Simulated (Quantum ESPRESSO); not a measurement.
# Monolayer MgAl2S4: surface electronic structure, part 3 of 7

Wanted: the bands by layer, the work function or ionisation potential, and valence spectra of monolayer MgAl2S4.

Quantum ESPRESSO 7.5; DFT, PBEsol, plane waves, ultrasoft GBRV pseudopotentials, scalar-relativistic.

So far, gap on the k-mesh (eV): step 2 (the crystal that the slab is cut from) 1.89.

## 4. Self-consistent run

The self-consistent run comes first.

File scf.in:

```
&control
  calculation = 'scf'
  prefix = 'pes'
  outdir = './tmp'
  pseudo_dir = './pp'
  tprnfor = .true.
/
&system
  ibrav = 0
  nat = 7
  ntyp = 3
  ecutwfc = 40.0
  ecutrho = 200.0
  occupations = 'smearing'
  nbnd = 29
  smearing = 'fd'
  degauss = 0.00147
/
&electrons
  conv_thr = 7e-09
  mixing_beta = 0.3
  electron_maxstep = 120
  mixing_mode = 'local-TF'
/
ATOMIC_SPECIES
S 32.0600 s_pbesol_v1.4.uspp.F.UPF
Al 26.9815 al_pbesol_v1.uspp.F.UPF
Mg 24.3050 mg_pbesol_v1.4.uspp.F.UPF
CELL_PARAMETERS angstrom
 3.641045120 -0.000000000 0.000000000
 -1.820522560 3.153237570 0.000000000
 0.000000000 0.000000000 24.038372240
ATOMIC_POSITIONS crystal
S 0.666666670 0.333333330 0.687466680
Al 0.333333330 0.666666670 0.646492830
S 0.333333330 0.666666670 0.556897070
Mg 0.666666670 0.333333330 0.500000000
S 0.000000000 0.000000000 0.443102930
Al 0.000000000 0.000000000 0.353507170
S 0.666666670 0.333333330 0.312533320
K_POINTS automatic
12 12 1 0 0 0
```

On the command line:

```sh
$ OMP_NUM_THREADS=1 mpirun -n 8 pw.x -nk 8 -in scf.in > scf.out
```

The program printed:

```text
[banner, memory and clock lines left out]
Program PWSCF v.7.5 starts

          URL

     Message from routine setup:
     using ibrav=0 with symmetry is DISCOURAGED, use correct ibrav instead

     G-vector sticks info

     bravais-lattice index     =            0
     lattice parameter (alat)  =       6.8806  a.u.
     unit-cell volume          =    1862.4491 (a.u.)^3
     number of atoms/cell      =            7
     number of atomic types    =            3
     number of electrons       =        40.00
     number of Kohn-Sham states=           29
     kinetic-energy cutoff     =      40.0000  Ry
     charge density cutoff     =     200.0000  Ry
     scf convergence threshold =      7.0E-09
     mixing beta               =       0.3000
     number of iterations used =            8  local-TF  mixing
     Exchange-correlation= SLA  PW   PSX  PSC
                           (   1   4  10   8   0   0   0)

     celldm(1)=   6.880578  celldm(2)=   0.000000  celldm(3)=   0.000000
     celldm(4)=   0.000000  celldm(5)=   0.000000  celldm(6)=   0.000000

     crystal axes: (cart. coord. in units of alat)
               a(1) = (   1.000000  -0.000000   0.000000 )
               a(2) = (  -0.500000   0.866025   0.000000 )
               a(3) = (   0.000000   0.000000   6.602053 )

     reciprocal axes: (cart. coord. in units 2 pi/alat)
               b(1) = (  1.000000  0.577350 -0.000000 )
               b(2) = (  0.000000  1.154701 -0.000000 )
               b(3) = ( -0.000000 -0.000000  0.151468 )

     PseudoPot. # 1 for S  read from file:
     ./pp/s_pbesol_v1.4.uspp.F.UPF
     Pseudo is Ultrasoft + core correction, Zval =  6.0
     Generated by new atomic code, or converted to UPF format
     Using radial grid of  907 points,  6 beta functions with:
                l(1) =   0
                l(2) =   0
                l(3) =   1
                l(4) =   1
                l(5) =   2
                l(6) =   2
     Q(r) pseudized with  8 coefficients,  rinner =    1.300   1.300   1.300
                                                       1.300   1.300

     PseudoPot. # 2 for Al read from file:
     ./pp/al_pbesol_v1.uspp.F.UPF
     Pseudo is Ultrasoft + core correction, Zval =  3.0
     Generated by new atomic code, or converted to UPF format
     Using radial grid of  893 points,  3 beta functions with:
                l(1) =   0
                l(2) =   1
                l(3) =   2
     Q(r) pseudized with  8 coefficients,  rinner =    0.900   0.900   0.900
                                                       0.900   0.900

     PseudoPot. # 3 for Mg read from file:
     ./pp/mg_pbesol_v1.4.uspp.F.UPF
     Pseudo is Ultrasoft, Zval = 10.0
     Generated by new atomic code, or converted to UPF format
     Using radial grid of  821 points,  7 beta functions with:
                l(1) =   0
                l(2) =   0
                l(3) =   0
                l(4) =   1
                l(5) =   1
                l(6) =   2
                l(7) =   2
     Q(r) pseudized with  8 coefficients,  rinner =    1.200   1.200   1.200
                                                       1.200   1.200

     atomic species   valence    mass     pseudopotential
     S                 6.00    32.06000     S ( 1.00)
     Al                3.00    26.98150     Al( 1.00)
     Mg               10.00    24.30500     Mg( 1.00)

     12 Sym. Ops., with inversion, found ( 6 have fractional translation)

   Cartesian axes

     site n.     atom                  positions (alat units)
         1        S      tau(   1) = (   0.5000000   0.2886751   4.5386913  )
         2        Al     tau(   2) = (  -0.0000000   0.5773503   4.2681798  )
         3        S      tau(   3) = (  -0.0000000   0.5773503   3.6766639  )
         4        Mg     tau(   4) = (   0.5000000   0.2886751   3.3010264  )
         5        S      tau(   5) = (   0.0000000   0.0000000   2.9253890  )
         6        Al     tau(   6) = (   0.0000000   0.0000000   2.3338730  )
         7        S      tau(   7) = (   0.5000000   0.2886751   2.0633615  )

     number of k points=    19  Fermi-Dirac smearing, width (Ry)=  0.0015
                       cart. coord. in units 2pi/alat
        k(    1) = (   0.0000000   0.0000000   0.0000000), wk =   0.0138889
        k(    2) = (   0.0000000   0.0962250   0.0000000), wk =   0.0833333
        k(    3) = (   0.0000000   0.1924501   0.0000000), wk =   0.0833333
        k(    4) = (   0.0000000   0.2886751   0.0000000), wk =   0.0833333
        k(    5) = (   0.0000000   0.3849002   0.0000000), wk =   0.0833333
        k(    6) = (   0.0000000   0.4811252   0.0000000), wk =   0.0833333
        k(    7) = (   0.0000000  -0.5773503   0.0000000), wk =   0.0416667
        k(    8) = (   0.0833333   0.1443376   0.0000000), wk =   0.0833333
        k(    9) = (   0.0833333   0.2405626   0.0000000), wk =   0.1666667
        k(   10) = (   0.0833333   0.3367877   0.0000000), wk =   0.1666667
        k(   11) = (   0.0833333   0.4330127   0.0000000), wk =   0.1666667
        k(   12) = (   0.0833333   0.5292377   0.0000000), wk =   0.1666667
        k(   13) = (   0.1666667   0.2886751   0.0000000), wk =   0.0833333
        k(   14) = (   0.1666667   0.3849002   0.0000000), wk =   0.1666667
        k(   15) = (   0.1666667   0.4811252   0.0000000), wk =   0.1666667
        k(   16) = (   0.1666667   0.5773503   0.0000000), wk =   0.0833333
        k(   17) = (   0.2500000   0.4330127   0.0000000), wk =   0.0833333
        k(   18) = (   0.2500000   0.5292377   0.0000000), wk =   0.1666667
        k(   19) = (   0.3333333   0.5773503   0.0000000), wk =   0.0277778

     Dense  grid:    89053 G-vectors     FFT dimensions: (  36,  36, 216)

     Smooth grid:    63669 G-vectors     FFT dimensions: (  27,  27, 192)

     Initial potential from superposition of free atoms

     starting charge      39.6949, renormalised to      40.0000

     negative rho (up, down):  3.074E-04 0.000E+00
     Starting wfcs are   29 randomized atomic wfcs

     per-process dynamical memory:    85.0 Mb

     Self-consistent Calculation

     iteration #  1     ecut=    40.00 Ry     beta= 0.30
     Davidson diagonalization with overlap
     ethr =  1.00E-02,  avg # of iterations =  6.6

     negative rho (up, down):  2.898E-06 0.000E+00

     total energy              =    -235.22062754 Ry
     estimated scf accuracy    <       0.76205851 Ry

     iteration #  2     ecut=    40.00 Ry     beta= 0.30
     Davidson diagonalization with overlap
     ethr =  1.91E-03,  avg # of iterations =  1.1

     total energy              =    -235.07953622 Ry
[...]
Davidson diagonalization with overlap
     ethr =  2.87E-07,  avg # of iterations =  5.8

     negative rho (up, down):  1.119E-04 0.000E+00

     total energy              =    -235.08803635 Ry
     estimated scf accuracy    <       0.00001305 Ry

     iteration # 13     ecut=    40.00 Ry     beta= 0.30
     Davidson diagonalization with overlap
     ethr =  3.26E-08,  avg # of iterations =  6.7

     negative rho (up, down):  8.683E-05 0.000E+00

     total energy              =    -235.08804334 Ry
     estimated scf accuracy    <       0.00000295 Ry

     iteration # 14     ecut=    40.00 Ry     beta= 0.30
     Davidson diagonalization with overlap
     ethr =  7.37E-09,  avg # of iterations =  5.0

     negative rho (up, down):  1.342E-04 0.000E+00

     total energy              =    -235.08804493 Ry
     estimated scf accuracy    <       0.00000131 Ry

     iteration # 15     ecut=    40.00 Ry     beta= 0.30
     Davidson diagonalization with overlap
     ethr =  3.27E-09,  avg # of iterations =  4.1

     negative rho (up, down):  1.261E-04 0.000E+00

     total energy              =    -235.08804543 Ry
     estimated scf accuracy    <       0.00000018 Ry

     iteration # 16     ecut=    40.00 Ry     beta= 0.30
     Davidson diagonalization with overlap
     ethr =  4.52E-10,  avg # of iterations =  3.8

     negative rho (up, down):  1.303E-04 0.000E+00

     total energy              =    -235.08804559 Ry
     estimated scf accuracy    <       0.00000008 Ry

     iteration # 17     ecut=    40.00 Ry     beta= 0.30
     Davidson diagonalization with overlap
     ethr =  1.92E-10,  avg # of iterations =  2.0

     negative rho (up, down):  1.420E-04 0.000E+00

     total energy              =    -235.08804560 Ry
     estimated scf accuracy    <       0.00000002 Ry

     iteration # 18     ecut=    40.00 Ry     beta= 0.30
     Davidson diagonalization with overlap
     ethr =  4.00E-11,  avg # of iterations =  2.7

     negative rho (up, down):  1.514E-04 0.000E+00

     total energy              =    -235.08804561 Ry
     estimated scf accuracy    <          7.5E-09 Ry

     iteration # 19     ecut=    40.00 Ry     beta= 0.30
     Davidson diagonalization with overlap
     ethr =  1.87E-11,  avg # of iterations =  2.0

     negative rho (up, down):  1.549E-04 0.000E+00

     End of self-consistent calculation

          k = 0.0000 0.0000 0.0000 (  7867 PWs)   bands (ev):

   -73.8795 -40.8530 -40.8530 -40.8288 -14.0048 -13.9821 -12.6284 -11.7931
    -5.7549  -4.5910  -2.9064  -2.2437  -2.2437  -2.2425  -2.2425  -1.6460
    -0.3591  -0.3591   0.0831   0.0831   2.3376   2.5812   4.4644   4.7811
     4.9707   4.9707   4.9986   4.9986   5.1487

          k = 0.0000 0.0962 0.0000 (  7846 PWs)   bands (ev):

   -73.8795 -40.8534 -40.8531 -40.8287 -13.9451 -13.9231 -12.5770 -11.7612
    -5.7036  -4.5659  -2.9062  -2.6633  -2.6379  -2.3311  -2.3291  -1.6260
    -0.6769  -0.4418  -0.1987   0.0556   2.7199   2.9466   4.5620   4.5944
     4.8928   5.0956   5.1604   5.2199   5.2608

          k = 0.0000 0.1925 0.0000 (  7912 PWs)   bands (ev):

   -73.8795 -40.8546 -40.8534 -40.8285 -13.7731 -13.7533 -12.4302 -11.6740
    -5.5792  -4.5705  -3.5012  -3.4529  -2.9131  -2.5509  -2.5473  -1.6994
    -1.3515  -0.8021  -0.6432  -0.0361   3.2003   3.3674   4.3064   4.5556
     5.2531   5.3041   5.6193   5.6448   5.7880

          k = 0.0000 0.2887 0.0000 (  7944 PWs)   bands (ev):

   -73.8794 -40.8563 -40.8538 -40.8283 -13.5126 -13.4968 -12.2121 -11.5585
    -5.5508  -5.0040  -4.2345  -3.8659  -3.0963  -2.8160  -2.8110  -2.1253
    -1.7455  -1.3444  -0.8816  -0.1774   2.9462   3.0068   4.2237   4.6967
     5.3320   5.5016   5.9797   6.0862   6.3218

          k = 0.0000 0.3849 0.0000 (  7974 PWs)   bands (ev):

   -73.8793 -40.8580 -40.8542 -40.8280 -13.2119 -13.2020 -11.9653 -11.4581
    -5.9444  -5.7621  -4.3822  -3.9076  -3.4939  -3.0510  -3.0449  -2.3832
    -2.1211  -1.5814  -1.0922  -0.3226   2.5117   2.5509   3.7376   4.2824
     5.2722   5.5915   5.9753   6.1797   6.6551

          k = 0.0000 0.4811 0.0000 (  7994 PWs)   bands (ev):

   -73.8793 -40.8592 -40.8545 -40.8278 -12.9549 -12.9510 -11.7503 -11.4163
[...]
5.2119   5.3571   5.9809   6.1143   6.7852

          k = 0.0000-0.5774 0.0000 (  7986 PWs)   bands (ev):

[...]
5.1140   5.4093   5.8291   6.0772   6.7741

          k = 0.0833 0.1443 0.0000 (  7885 PWs)   bands (ev):

[...]
4.9979   5.2859   5.2921   5.5759   5.7270

          k = 0.0833 0.2406 0.0000 (  7925 PWs)   bands (ev):

[...]
5.1212   5.4510   5.5227   5.6866   6.2425

          k = 0.0833 0.3368 0.0000 (  7954 PWs)   bands (ev):

[...]
5.3710   5.4238   5.8379   6.2238   6.2443

          k = 0.0833 0.4330 0.0000 (  7980 PWs)   bands (ev):

[...]
5.3818   5.5242   5.8103   6.1366   6.5313

          k = 0.0833 0.5292 0.0000 (  7975 PWs)   bands (ev):

[...]
5.3680   5.4239   5.6829   6.0848   6.5544

          k = 0.1667 0.2887 0.0000 (  7949 PWs)   bands (ev):

[...]
4.7479   5.1078   5.8884   5.9523   6.3776

          k = 0.1667 0.3849 0.0000 (  7989 PWs)   bands (ev):

[...]
5.0483   5.4245   5.7789   6.4134   6.6807

          k = 0.1667 0.4811 0.0000 (  7972 PWs)   bands (ev):

[...]
5.1191   5.4485   5.8070   6.3122   6.7127

          k = 0.1667 0.5774 0.0000 (  7949 PWs)   bands (ev):

[...]
5.1392   5.2510   5.8678   6.4327   6.5447

          k = 0.2500 0.4330 0.0000 (  7981 PWs)   bands (ev):

[...]
-6.1325  -6.0561  -4.5516  -4.4242  -3.8320  -3.7581  -3.5829  -2.5828
    -2.1649  -2.1165  -1.6204  -1.1999   3.4137   3.8305   4.1749   4.7606
     5.0171   5.6611   5.8907   6.2932   6.6000

          k = 0.2500 0.5292 0.0000 (  7972 PWs)   bands (ev):

   -73.8792 -40.8584 -40.8566 -40.8277 -12.7281 -12.7276 -11.5400 -11.3966
    -6.2301  -6.2070  -4.8360  -4.7684  -3.8797  -3.7207  -3.4343  -2.9071
    -2.2785  -2.0387  -1.8059  -1.4164   3.2574   3.6831   4.3278   4.7482
     4.8860   5.7376   6.0122   6.4675   7.2769

          k = 0.3333 0.5774 0.0000 (  7971 PWs)   bands (ev):

   -73.8792 -40.8576 -40.8576 -40.8277 -12.6763 -12.6763 -11.4441 -11.4441
    -6.1473  -6.1473  -5.0756  -5.0756  -3.7668  -3.5495  -3.5495  -3.1203
    -2.3145  -1.9303  -1.9303  -1.6085   3.4680   3.4680   4.6406   4.6406
     4.7667   6.5420   6.6133   6.6134   7.0169

     the Fermi energy is     1.1053 ev

!    total energy              =    -235.08804562 Ry
     estimated scf accuracy    <          4.5E-10 Ry
     smearing contrib. (-TS)   =       0.00000000 Ry
     internal energy E=F+TS    =    -235.08804562 Ry

     The total energy is F=E-TS. E is the sum of the following terms:
     one-electron contribution =   -1346.42662141 Ry
     hartree contribution      =     677.96308504 Ry
     xc contribution           =     -58.82574266 Ry
     ewald contribution        =     492.20123341 Ry

     convergence has been achieved in  19 iterations

     negative rho (up, down):  1.549E-04 0.000E+00

     Forces acting on atoms (cartesian axes, Ry/au):

     atom    1 type  1   force =     0.00000000    0.00000000    0.00244918
     atom    2 type  2   force =     0.00000000    0.00000000    0.00155784
     atom    3 type  1   force =    -0.00000000    0.00000000    0.00014342
     atom    4 type  3   force =     0.00000000    0.00000000    0.00000000
     atom    5 type  1   force =    -0.00000000   -0.00000000   -0.00014342
     atom    6 type  2   force =     0.00000000    0.00000000   -0.00155784
     atom    7 type  1   force =     0.00000000    0.00000000   -0.00244918

     Total force =     0.004110     Total SCF correction =     0.000035

     XML data file, charge density, pseudopotentials, collected wavefunctions

                                        0.00s GPU  (     343 calls)
```

It took 70 s on 8 MPI ranks of Arm Neoverse N1, shared host.

Numbers from this step:

```
free energy       : -3198.5358 eV
Fermi energy      : 1.105 eV
gap on the k-mesh : 1.971 eV
```

## 5. Planar potential and vacuum level

pp.x writes the bare plus Hartree potential and average.x takes its planar mean, whose flat part in the vacuum is the vacuum level.

File pp.in:

```
&inputpp
  prefix = 'pes'
  outdir = './tmp'
  filplot = 'v.dat'
  plot_num = 11
/
```

File average.in:

```
1
v.dat
1.0
400
3
3.779
```

On the command line:

```sh
$ OMP_NUM_THREADS=1 pp.x -in pp.in > pp.out
$ OMP_NUM_THREADS=1 average.x < average.in > average.out
```

The program printed:

```text
[banner, memory and clock lines left out]
Program POST-PROC v.7.5 starts

          URL

     ./tmp/pes.save/

     IMPORTANT: XC functional enforced from input :
     Exchange-correlation= PBESOL
                           (   1   4  10   8   0   0   0)
     Any further DFT definition will be discarded
     Please, verify this is what you really want

     G-vector sticks info

     negative rho (up, down):  1.549E-04 0.000E+00

     Calling punch_plot, plot_num =  11
     Writing data to file  v.dat
     Message from routine chdens:
     namelist plot not found or invalid, exiting
```

Run time: 3.5 s. Hardware: 1 MPI rank.

Numbers from this step:

* ionisation potential, upper face: 5.289 eV
* upper vacuum level less the lowest empty level (Kohn–Sham affinity): 3.318 eV
* ionisation potential, lower face: 5.289 eV

The planar mean, electrostatic potential oscillates, so the rows of the table below give means over windows of 1.68 Å about each position, cut where the curve ends. Its maxima inside the range that stand out by 2 % of the span (Å: eV): 9.7: 2.60, 11.4: -2.39, 12.7: -2.39, 14.4: 2.60. Its minima: 7.6: -12.0, 10.7: -8.32, 12.0: -6.61, 13.3: -8.32, 16.4: -12.0.

From the valence-band maximum. Planar mean, electrostatic potential against z; means over each step:

```tsv
z (Å)	planar mean, electrostatic potential (eV)
0.84	5.29
2.52	5.29
4.20	5.29
5.88	4.61
7.56	-8.00
9.24	-1.78
10.92	-4.90
12.60	-5.31
14.28	-1.05
15.96	-9.35
17.64	2.16
19.32	5.27
21.00	5.29
22.68	5.29
```

(Part 3 of 7 ends here.)

[Logs are printed without paths, hosts, clocks, repeated set-up lines and the standing remarks that a program may print on its own settings, such as how far it seeks lower states.]

[Hosts, paths, dates, database ids (printed as entryN), source tags and the programs' standing remarks are cut or masked in the printed files.]

[Maps of the electrostatic potential energy from the unnamed code leave out the sawtooth potential of an applied field or a dipole correction, so their vacuum need not be flat; work functions include it.]
